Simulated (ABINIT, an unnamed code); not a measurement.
Entries from a set of simulations; values are calculated unless marked as measured.

```cif
data_gas
_symmetry_space_group_name_H-M 'P6_3/mmc'
_symmetry_Int_Tables_number 194
_cell_length_a 3.4927
_cell_length_b 3.4927
_cell_length_c 15.1234
_cell_angle_alpha 90.000
_cell_angle_beta 90.000
_cell_angle_gamma 120.000
_cell_volume 159.77
loop_
_atom_site_label
_atom_site_type_symbol
_atom_site_symmetry_multiplicity
_atom_site_Wyckoff_symbol
_atom_site_fract_x
_atom_site_fract_y
_atom_site_fract_z
_atom_site_occupancy
Ga1 Ga 4 f 0.33333 0.66667 0.17195 1
S1 S 4 f 0.33333 0.66667 0.60223 1
_calc_subject 'GaS (P6_3/mmc): zone-centre phonons'
_calc_method 'DFT LDA, scalar-relativistic, plane waves, HGH norm-conserving pseudopotentials'
_calc_program 'ABINIT 10.8.3'
_calc_settings_of_one_run 'cutoff 24 Ha, 6×6×2 k-mesh, nonlocal form spherical harmonics, fixed occupations, q point (0, 0, 0), field response on, tolvrs 1.00e-10'
_calc_notes 'The program’s warnings: Pseudopotential file pspxc: 1, not equal TO input ixc: 7 
. The field response is not converged in its k mesh. ε∞, the Born charges and what follows from them are probably not converged in the k mesh. These are harmonic frequencies at zero temperature: anharmonic shifts and linewidths and thermal expansion are left out. The HGH files keep few electrons and have no core correction, which is cheap but rough for Ga.'
_calc_space_group_after_relaxation 'P6_3/mmc'
_calc_volume_per_atom '20.0 Å³'
_calc_highest_optical_zone_centre_mode_no_lo_to_term '371.2 cm⁻¹'
_calc_lowest_optical_zone_centre_mode '22.5 cm⁻¹'
_calc_highest_mode_moved_by_the_lo_to_term_probably_not_converged_in_the_k_mesh '354.6 cm⁻¹'
_calc_mean_high_frequency_dielectric_constant_probably_not_converged_in_the_k_mesh '6.71'
_calc_largest_born_charge_in_size_third_of_the_trace_probably_not_converged_in_the_k_mesh '1.85 e'
_calc_mean_static_dielectric_constant_probably_not_converged_in_the_k_mesh '8.95'
_calc_imaginary_optical_modes_at_the_zone_centre_no_q_mesh_in_this_session 'none'
```

Wall times in the study that this comes from, which may hold more runs than are used here (LDA, GaS, 8 atoms, k-mesh 6×6×2), on shared hosts:

| program | run | cutoff | hardware | runs | wall time |
| --- | --- | --- | --- | --- | --- |
| unnamed code | SCF | 1088.5 eV | 4 threads of Arm Neoverse V2 | 1 | 4.8 s |
| unnamed code | cell relaxation | 1088.5 eV | 4 threads of Arm Neoverse V2 | 1 | 30 s |

Each time is that of one step. Some steps read the files of earlier runs, which need not all be listed here.

[Host names and launcher messages were left out of these logs when they were recorded.]

[Logs are printed without paths, hosts, clocks, repeated set-up lines and the standing remarks that a program may print on its own settings, such as how far it seeks lower states.]

[Hosts, paths, dates, database ids (printed as entryN), source tags and the programs' standing remarks are cut or masked in the printed files.]
